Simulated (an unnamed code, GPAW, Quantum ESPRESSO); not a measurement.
# The valence band of ZrO2 as photoemission sees it, part 2 of 8

What would valence photoemission of ZrO2 look like, and what sets its shape?

What experiments report for this system:
- Band energy, valence band maximum below the Fermi level, linear extrapolation of XPS valence band edge: 1.53 eV (XPS valence band; pure t-ZrO2 powder with surface defects; linear extrapolation of XPS edge; defective, non-stoichiometric surface; Fermi level position depends on defects and charge compensation). “Insights Into the Sunlight-Driven Water Oxidation by Ce and Er-Doped ZrO2”, 2018, pmc:6113700.

unnamed code, Quantum ESPRESSO 7.5 and GPAW 26.7.0; DFT, PBE, plane-wave PAW, default files, scalar-relativistic (the session's first sound run).

So far, gap on the path (eV): step 2 (self-consistent run, DOS and bands) 4.01.

**3. With spin–orbit coupling**

This step: DFT, PBE, plane-wave PAW, default files, with spin-orbit coupling (unnamed code).

Spin–orbit coupling splits and shifts levels of heavy atoms, so the bands are solved again with spinors.

File input.yaml:

```yaml
crystal:
  lattice:
    - [3.5961, 0.0, 0.0]
    - [0.0, 3.5961, 0.0]
    - [0.0, 0.0, 5.177]
  atoms:
    - { symbol: Zr, position: [0.5, 0.5, 0.5] }
    - { symbol: Zr, position: [0.0, 0.0, 0.0] }
    - { symbol: O, position: [0.5, 0.0, 0.797] }
    - { symbol: O, position: [0.5, 0.0, 0.297] }
    - { symbol: O, position: [0.0, 0.5, 0.703] }
    - { symbol: O, position: [0.0, 0.5, 0.203] }
kpoints:
  mp_grid: { grid: [8, 8, 6] }
  band_path:
    path:
      - [[0.0, 0.0, 0.0], [0.0, 0.5, 0.0], [0.5, 0.5, 0.0], [0.0, 0.0, 0.0], [0.0, 0.0, 0.5], [0.0, 0.5, 0.5], [0.5, 0.5, 0.5], [0.0, 0.0, 0.5]]
      - [[0.0, 0.5, 0.0], [0.0, 0.5, 0.5]]
      - [[0.5, 0.5, 0.0], [0.5, 0.5, 0.5]]
    npoints: 10
scf:
  occupations: { method: fermi_dirac, width: 0.02 }
  n_extra_bands: 32
hamiltonian:
  xc: pbe
  pseudopotentials: { kind: paw_fr }
output:
  forces: true
  stress: true
  dos:
    projected: true
    de: 0.05
    e_range: [-36, 12]
    nscf_kmesh: { grid: [12, 12, 8] }
    method: { smearing: { sigma: 0.08, scheme: gaussian } }
  fatbands: true
magnetization:
  noncollinear: true
  spin_orbit: true
```

The run is started by

```console
$ dft run input.yaml --threads 4 --pin off --max-ram 12288MiB --backend cpu --events-out ev --progress --plain --runs-dir out
```

Numbers of over 12 decimals in the logs are rounded to 6 here.

Output:

```text
[...]
non-collinear run that drives no moment, with spin-orbit: no starting moment large enough to seed its density (crystal.atoms[].spin), no starting occupations that ask for one, no magnetisation constraint and no magnetic field, so the semilocal B_xc is pinned to zero
Crystal: 6 atoms, lattice volume = 66.949 Å³
Basis set: ecut = 420 eV, 1297 PW (Γ), exchange–correlation on 50×50×72 points (8 copies of the dense FFT grid, shifted against one another)
Bands: 80, of which v1, the nominal top of the filled ones, is band 48 counted from 1 (47 counted from 0)
Symmetry: 16 space group operations + 16 with time reversal
[...]
k-points: 60 of 384
Projection manifold: j_resolved (fully-relativistic pseudo-atomic orbitals)
[...]
SCF iter   1: F=—  HF=-10649.774534 eV  |F-HF|=—  |Δ(HF+E_count)|=         —  Δρ=5.92e-2  dr2=2.20e0  dr2_m=0.00e0 (ungated)  ethr=3.10e-3  |M|=0.00e0 ∫|m|=0.00e0 μB  |m|>n=0.0e0 m-floor=0.0e0 τ_xc=0.0e0  β_m=0.30  ⟨swp⟩=5.4  Hψ=10809  notcnv=0  defer=562
[...]
spin=Noncollinear: Resta preconditioning applied to the charge; magnetization (m_x, m_y, m_z) channels mix plain (no charge-response kernel on spin).
SCF iter   2: F=—  HF=-10649.537158 eV  |F-HF|=—  |Δ(HF+E_count)|=   2.37e-1  Δρ=4.00e-2  dr2=8.64e-1  dr2_m=0.00e0 (ungated)  ethr=3.10e-3  |M|=0.00e0 ∫|m|=0.00e0 μB  |m|>n=0.0e0 m-floor=0.0e0 τ_xc=0.0e0  β_m=0.50  ⟨swp⟩=1.9  Hψ=2917  notcnv=0  defer=1286
[...]
SCF iter   8: F=-10649.518801 eV  HF=-10649.518801 eV  |F-HF|=7.29e-9  |Δ(HF+E_count)|=   2.62e-7  Δρ=2.15e-6  dr2=1.37e-9  dr2_m=0.00e0 (ungated)  ethr=1.65e-10  |M|=0.00e0 ∫|m|=0.00e0 μB  |m|>n=0.0e0 m-floor=0.0e0 τ_xc=0.0e0  ⟨swp⟩=3.0  Hψ=7755  notcnv=0
SCF 1 converged in 8 iterations: F = -10649.518801 eV  dr2 = 1.37e-9
[...]
NSCF: frozen V_eff on 93 k-points
[...]
SCF converged after 8 iterations
Magnetization: |M| = 0.0000 μB,  M = (+0.0000, +0.0000, +0.0000) μB
Absolute magnetization: 0.0000 μB (∫|m|)
  site 0: m = (+0.0000, +0.0000, +0.0000) μB, |m| = 0.0000 μB  (R = 0.86 Å)
  site 1: m = (+0.0000, +0.0000, +0.0000) μB, |m| = 0.0000 μB  (R = 0.86 Å)
  site 2: m = (+0.0000, +0.0000, +0.0000) μB, |m| = 0.0000 μB  (R = 0.86 Å)
  site 3: m = (+0.0000, +0.0000, +0.0000) μB, |m| = 0.0000 μB  (R = 0.86 Å)
  site 4: m = (+0.0000, +0.0000, +0.0000) μB, |m| = 0.0000 μB  (R = 0.86 Å)
  site 5: m = (+0.0000, +0.0000, +0.0000) μB, |m| = 0.0000 μB  (R = 0.86 Å)
Free energy (F): -10649.518801 eV
[...]
Internal energy: -10649.518801 eV  (E = F + TS)
E sigma→0 (E₀):  -10649.518801 eV
Fermi energy:    13.353856 eV
[...]
--- Forces (eV/Å), atoms counted from 1 ---
  atom   1  Zr     0.00000000     0.00000000    -0.00000000
  atom   2  Zr     0.00000000     0.00000000     0.00000000
  atom   3  O      0.00000000     0.00000000     0.04109687
  atom   4  O      0.00000000     0.00000000     0.04109687
  atom   5  O      0.00000000     0.00000000    -0.04109687
  atom   6  O      0.00000000     0.00000000    -0.04109687
  max |Σ_I F_I| component: 2.78e-17 eV/Å
--- Stress (GPa, compression-positive) ---
        4.954477       0.000000       0.000000
        0.000000       4.954477       0.000000
        0.000000       0.000000       5.895677
  P = ⅓ Tr σ = 5.2682 GPa (52.682 kbar)
--- Band table (eV; the first three rows and the last of 60) ---
  k-point 0: bands = [... 44 lower, 11.2115, 11.2115, 11.2207, 11.2207, 15.3362, 15.3362, 15.8598, 15.8598, ... 28 higher]
  k-point 1: bands = [... 44 lower, 11.2177, 11.2177, 11.2328, 11.2328, 15.4072, 15.4072, 15.9676, 15.9676, ... 28 higher]
  k-point 2: bands = [... 44 lower, 11.2636, 11.2636, 11.2745, 11.2745, 15.6086, 15.6086, 16.2276, 16.2276, ... 28 higher]
  k-point 59: bands = [... 44 lower, 11.2841, 11.2841, 11.2841, 11.2841, 16.4887, 16.4887, 16.4887, 16.4887, ... 28 higher]
```

Wall time 64 s (4 threads of Intel Xeon Platinum 8488C (Sapphire Rapids), shared host); peak memory 1.2 GiB.

Numbers from this step:

- free energy: -10649.5188 eV
- pressure: 5.268 GPa
- gap on the k-mesh: 4.021 eV
- least direct gap on the path: 4.115 eV
- valence top on path: 0.0085 eV

The electronic bands at the labelled points (eV, zero at the valence-band maximum; v1 is the highest filled band, c1 the lowest empty one):

```tsv
point	v4	v3	v2	v1	c1	c2	c3	c4
Γ	-0.10	-0.10	-0.09	-0.09	4.02	4.02	4.54	4.54
halfway	-0.21	-0.21	-0.02	-0.02	4.71	4.71	4.81	4.81
X	-0.11	-0.11	-0.11	-0.11	4.44	4.44	4.44	4.44
halfway	-0.32	-0.32	-0.30	-0.30	4.89	4.89	4.90	4.90
M	-0.29	-0.29	-0.29	-0.29	5.13	5.13	5.13	5.13
halfway	-0.20	-0.20	-0.01	-0.01	4.82	4.82	5.09	5.09
Γ	-0.10	-0.10	-0.09	-0.09	4.02	4.02	4.54	4.54
halfway	-0.07	-0.07	-0.06	-0.06	4.18	4.18	4.77	4.77
Z	-0.02	-0.02	-0.02	-0.02	4.59	4.59	4.59	4.59
halfway	-0.74	-0.74	-0.42	-0.42	4.55	4.55	4.81	4.81
R	-0.90	-0.90	-0.90	-0.90	4.56	4.56	4.56	4.56
halfway	-0.75	-0.75	-0.73	-0.73	4.91	4.91	4.95	4.95
A	-0.03	-0.03	-0.03	-0.03	5.17	5.17	5.17	5.17
halfway	-0.43	-0.43	-0.43	-0.43	4.73	4.73	4.74	4.74
Z	-0.02	-0.02	-0.02	-0.02	4.59	4.59	4.59	4.59
jump to X	-0.11	-0.11	-0.11	-0.11	4.44	4.44	4.44	4.44
halfway	-0.47	-0.47	-0.47	-0.47	4.51	4.51	4.51	4.51
R	-0.90	-0.90	-0.90	-0.90	4.56	4.56	4.56	4.56
jump to M	-0.29	-0.29	-0.29	-0.29	5.13	5.13	5.13	5.13
halfway	-0.12	-0.12	-0.12	-0.12	5.15	5.15	5.15	5.15
A	-0.03	-0.03	-0.03	-0.03	5.17	5.17	5.17	5.17
```

Of the projections kept (Zr s, Zr d, O p, not projected), the largest for each band there; the rest of the weight can lie on other orbitals:

```tsv
point	v4	v3	v2	v1	c1	c2	c3	c4
Γ	O p 0.98	O p 0.98	O p 0.96	O p 0.96	Zr d 1.00	Zr d 1.00	Zr d 0.71	Zr d 0.71
X	O p 0.94	O p 0.94	O p 0.94	O p 0.94	Zr d 0.92	Zr d 0.92	Zr d 0.92	Zr d 0.92
M	O p 0.91	O p 0.91	O p 0.91	O p 0.91	Zr d 0.82	Zr d 0.82	Zr d 0.82	Zr d 0.82
Γ	O p 0.98	O p 0.98	O p 0.96	O p 0.96	Zr d 1.00	Zr d 1.00	Zr d 0.71	Zr d 0.71
Z	O p 0.98	O p 0.98	O p 0.98	O p 0.98	Zr d 1.00	Zr d 1.00	Zr d 1.00	Zr d 1.00
R	O p 0.96	O p 0.96	O p 0.96	O p 0.96	Zr d 0.95	Zr d 0.95	Zr d 0.95	Zr d 0.95
```

The two runs compared:

```tsv
quantity	this run	base run	difference
gap on the path (eV)	4.0126	4.0132	-6.0e-4
least direct gap on the path (eV)	4.1155	4.1302	-0.0147
gap on the k-mesh (eV)	4.0211	4.0203	7.2e-4
```

At this level the gap is 4.01 eV on the path.

The path shows an indirect gap of 4.01 eV (valence top between M and Γ, conduction bottom at Γ). The least direct gap is 4.12 eV.

**4. With PBEsol**

This step: DFT, PBEsol, plane-wave PAW, default files, scalar-relativistic (unnamed code).

The run is repeated with PBEsol on the same cell, to see how much the levels hang on the functional.

input.yaml, as its differences from that of step 3:

```diff
@@ -22,6 +22,6 @@
   occupations: { method: fermi_dirac, width: 0.02 }
-  n_extra_bands: 32
+  n_extra_bands: 16
 hamiltonian:
-  xc: pbe
-  pseudopotentials: { kind: paw_fr }
+  xc: pbesol
+  pseudopotentials: { kind: paw }
 output:
@@ -34,6 +34,2 @@
     nscf_kmesh: { grid: [12, 12, 8] }
-    method: { smearing: { sigma: 0.08, scheme: gaussian } }
   fatbands: true
-magnetization:
-  noncollinear: true
-  spin_orbit: true
```

Output:

```text
[...]
Crystal: 6 atoms, lattice volume = 66.949 Å³
Basis set: ecut = 420 eV, 1297 PW (Γ), exchange–correlation on 50×50×72 points (8 copies of the dense FFT grid, shifted against one another)
Bands: 40, of which v1, the nominal top of the filled ones, is band 24 counted from 1 (23 counted from 0)
Symmetry: 16 space group operations
[...]
k-points: 60 of 384
[...]
SCF iter   1: F=—  HF=-10511.423368 eV  |F-HF|=—  |Δ(HF+E_count)|=         —  Δρ=1.79e-2  dr2=1.73e-1  ethr=1.77e-3  ⟨swp⟩=6.0  Hψ=10151  notcnv=0  defer=76
[...]
SCF iter   6: F=-10511.380660 eV  HF=-10511.380660 eV  |F-HF|=5.99e-8  |Δ(HF+E_count)|=   5.20e-7  Δρ=8.47e-6  dr2=5.15e-8  ethr=2.08e-10  ⟨swp⟩=8.1  Hψ=12400  notcnv=0
SCF 1 converged in 6 iterations: F = -10511.380660 eV  dr2 = 5.15e-8
[...]
SCF converged after 6 iterations
Free energy (F): -10511.380660 eV
[...]
Internal energy: -10511.380660 eV  (E = F + TS)
E sigma→0 (E₀):  -10511.380660 eV
Fermi energy:    13.178332 eV
[...]
--- Forces (eV/Å), atoms counted from 1 ---
  atom   1  Zr     0.00000000     0.00000000    -0.00000000
  atom   2  Zr     0.00000000     0.00000000     0.00000000
  atom   3  O      0.00000000     0.00000000     0.05613489
  atom   4  O      0.00000000     0.00000000     0.05613489
  atom   5  O      0.00000000     0.00000000    -0.05613489
  atom   6  O      0.00000000     0.00000000    -0.05613489
  max |Σ_I F_I| component: 9.71e-17 eV/Å
--- Stress (GPa, compression-positive) ---
       -2.308731       0.000000       0.000000
        0.000000      -2.308731       0.000000
        0.000000       0.000000      -1.357065
  P = ⅓ Tr σ = -1.9915 GPa (-19.915 kbar)
--- Band table (eV; the first three rows and the last of 60) ---
  k-point 0: bands = [... 20 lower, 10.6213, 11.0562, 11.0562, 11.0627, 15.1270, 15.6308, 16.2582, 16.4095, ... 12 higher]
  k-point 1: bands = [... 20 lower, 10.1669, 10.6470, 11.0788, 11.0788, 15.1994, 15.7438, 16.2920, 16.3058, ... 12 higher]
  k-point 2: bands = [... 20 lower, 10.5312, 10.5312, 11.1240, 11.1240, 15.4050, 16.0201, 16.0390, 16.3564, ... 12 higher]
  k-point 59: bands = [... 20 lower, 9.7842, 9.7842, 11.1420, 11.1420, 16.3105, 16.3105, 16.7069, 16.7069, ... 12 higher]
```

Run time: 5.4 s. Hardware: 4 threads; peak memory 0.57 GiB.

Numbers from this step:

| Item | Value |
| --- | --- |
| free energy | -10511.3807 eV |
| Fermi energy | 13.18 eV |
| pressure | -1.992 GPa |
| gap on the k-mesh | 3.953 eV |
| share of occupied states in no projected shell | 0.0043 of the occupied states in the window |
| gap on the path | 3.946 eV |
| least direct gap on the path | 4.064 eV |
| valence top on path | 0.0074 eV |

Electronic bands along the path, in eV, zero at the valence-band maximum; v1 is the highest filled band, c1 the lowest empty one:

```tsv
point	v4	v3	v2	v1	c1	c2	c3	c4
Γ	-0.55	-0.12	-0.12	-0.11	3.95	4.46	5.08	5.24
halfway	-1.07	-0.72	-0.22	-0.02	4.64	4.76	4.78	5.30
X	-1.46	-1.46	-0.11	-0.11	4.38	4.38	5.35	5.35
halfway	-0.71	-0.71	-0.31	-0.31	4.85	4.85	5.14	5.14
M	-0.86	-0.86	-0.30	-0.30	5.08	5.08	5.29	5.29
halfway	-0.97	-0.23	-0.20	-0.01	4.77	5.03	5.10	5.14
Γ	-0.55	-0.12	-0.12	-0.11	3.95	4.46	5.08	5.24
halfway	-0.81	-0.81	-0.07	-0.07	4.11	4.70	5.01	5.16
Z	-0.49	-0.49	-0.03	-0.03	4.53	4.53	5.11	5.11
halfway	-1.25	-0.85	-0.76	-0.43	4.49	4.76	4.97	5.16
R	-1.29	-1.29	-0.92	-0.92	4.50	4.50	4.77	4.77
halfway	-0.99	-0.99	-0.76	-0.76	4.88	4.88	5.12	5.12
A	-1.39	-1.39	-0.03	-0.03	5.14	5.14	5.53	5.53
halfway	-1.33	-1.33	-0.43	-0.43	4.68	4.68	5.30	5.30
Z	-0.49	-0.49	-0.03	-0.03	4.53	4.53	5.11	5.11
jump to X	-1.46	-1.46	-0.11	-0.11	4.38	4.38	5.35	5.35
halfway	-1.66	-1.66	-0.48	-0.48	4.45	4.45	5.06	5.06
R	-1.29	-1.29	-0.92	-0.92	4.50	4.50	4.77	4.77
jump to M	-0.86	-0.86	-0.30	-0.30	5.08	5.08	5.29	5.29
halfway	-1.17	-1.17	-0.13	-0.13	5.11	5.11	5.41	5.41
A	-1.39	-1.39	-0.03	-0.03	5.14	5.14	5.53	5.53
```

Of the projections kept (Zr s, Zr d, O p, not projected), the largest for each band there; the rest of the weight can lie on other orbitals:

```tsv
point	v4	v3	v2	v1	c1	c2	c3	c4
Γ	O p 0.81	O p 0.98	O p 0.98	O p 0.95	Zr d 1.00	Zr d 0.70	Zr d 0.81	Zr d 1.00
X	O p 0.86	O p 0.86	O p 0.94	O p 0.94	Zr d 0.92	Zr d 0.92	Zr d 0.81	Zr d 0.81
M	O p 0.80	O p 0.80	O p 0.90	O p 0.90	Zr d 0.78	Zr d 0.78	Zr d 0.84	Zr d 0.84
Γ	O p 0.81	O p 0.98	O p 0.98	O p 0.95	Zr d 1.00	Zr d 0.70	Zr d 0.81	Zr d 1.00
Z	O p 0.93	O p 0.93	O p 0.98	O p 0.98	Zr d 1.00	Zr d 1.00	Zr d 0.76	Zr d 0.76
R	O p 0.93	O p 0.93	O p 0.96	O p 0.96	Zr d 0.95	Zr d 0.95	Zr d 0.94	Zr d 0.94
```

Side by side:

```tsv
quantity	this run	base run	difference
gap on the path (eV)	3.9459	4.0132	-0.0673
least direct gap on the path (eV)	4.0643	4.1302	-0.0659
gap on the k-mesh (eV)	3.9533	4.0203	-0.0670
```

The two runs differ clearly in the gap on the path: 3.95 eV against 4.01 eV.

At this level the gap is 3.95 eV on the path.

**5. A coarser DOS mesh**

This step: DFT, PBE, plane-wave PAW, default files, scalar-relativistic (unnamed code).

A coarser mesh is cheaper; this run shows what it does to the DOS. The DOS is also smeared by Gaussians here, in place of tetrahedra.

input.yaml, the sections that differ from step 4:

```yaml
kpoints:
  mp_grid: { grid: [8, 8, 6] }
hamiltonian:
  xc: pbe
  pseudopotentials: { kind: paw }
output:
  forces: true
  stress: true
  dos:
    projected: true
    de: 0.05
    e_range: [-36, 12]
    nscf_kmesh: { grid: [6, 6, 4] }
    method: { smearing: { sigma: 0.1, scheme: gaussian } }
# crystal, scf: as in step 4
```

Output:

```text
[...]
Crystal: 6 atoms, lattice volume = 66.949 Å³
Basis set: ecut = 420 eV, 1297 PW (Γ), exchange–correlation on 50×50×72 points (8 copies of the dense FFT grid, shifted against one another)
Bands: 40, of which v1, the nominal top of the filled ones, is band 24 counted from 1 (23 counted from 0)
Symmetry: 16 space group operations
[...]
k-points: 60 of 384
[...]
SCF iter   1: F=—  HF=-10647.804228 eV  |F-HF|=—  |Δ(HF+E_count)|=         —  Δρ=3.23e-3  dr2=1.55e-3  ethr=1.77e-3  ⟨swp⟩=6.0  Hψ=10095  notcnv=0  defer=86
[...]
SCF iter   6: F=-10647.804180 eV  HF=-10647.804180 eV  |F-HF|=9.45e-9  |Δ(HF+E_count)|=   1.28e-7  Δρ=5.43e-6  dr2=1.21e-8  ethr=2.08e-10  ⟨swp⟩=9.0  Hψ=10327  notcnv=0
SCF 1 converged in 6 iterations: F = -10647.804180 eV  dr2 = 1.21e-8
[...]
SCF converged after 6 iterations
Free energy (F): -10647.804180 eV
[...]
Internal energy: -10647.804180 eV  (E = F + TS)
E sigma→0 (E₀):  -10647.804180 eV
Fermi energy:    13.352070 eV
[...]
--- Forces (eV/Å), atoms counted from 1 ---
  atom   1  Zr     0.00000000     0.00000000     0.00000000
  atom   2  Zr     0.00000000     0.00000000    -0.00000000
  atom   3  O      0.00000000     0.00000000     0.04083317
  atom   4  O      0.00000000     0.00000000     0.04083317
  atom   5  O      0.00000000     0.00000000    -0.04083317
  atom   6  O      0.00000000     0.00000000    -0.04083317
  max |Σ_I F_I| component: 8.33e-17 eV/Å
--- Stress (GPa, compression-positive) ---
        4.962225       0.000000       0.000000
        0.000000       4.962225       0.000000
        0.000000       0.000000       5.902254
  P = ⅓ Tr σ = 5.2756 GPa (52.756 kbar)
--- Band table (eV; the first three rows and the last of 60) ---
  k-point 0: bands = [... 20 lower, 10.7765, 11.2026, 11.2026, 11.2038, 15.3341, 15.8582, 16.4435, 16.5867, ... 12 higher]
  k-point 1: bands = [... 20 lower, 10.3315, 10.7946, 11.2245, 11.2245, 15.4051, 15.9661, 16.4772, 16.4860, ... 12 higher]
  k-point 2: bands = [... 20 lower, 10.6722, 10.6722, 11.2683, 11.2683, 15.6066, 16.2263, 16.2285, 16.5412, ... 12 higher]
  k-point 59: bands = [... 20 lower, 9.9349, 9.9349, 11.2838, 11.2838, 16.4900, 16.4900, 16.8983, 16.8983, ... 12 higher]
```

It took 2.3 s on 4 threads; peak memory 0.57 GiB; 8.2 s of CPU time.

This step gave:

| Item | Value |
| --- | --- |
| free energy | -10647.8042 eV |
| Fermi energy | 13.35 eV |
| pressure | 5.276 GPa |
| gap on the k-mesh | 4.020 eV |
| share of occupied states in no projected shell | 0.0042 of the occupied states in the window |

[end of part 2 of 8]

[Logs are printed without paths, hosts, clocks, repeated set-up lines and the standing remarks that a program may print on its own settings, such as how far it seeks lower states.]

[Hosts, paths, dates, database ids (printed as entryN), source tags and the programs' standing remarks are cut or masked in the printed files.]

[Maps of the electrostatic potential energy from the unnamed code leave out the sawtooth potential of an applied field or a dipole correction, so their vacuum need not be flat; work functions include it.]

[Peak lists hold at most the 14 tallest peaks of each spectrum; further lines can be left out.]
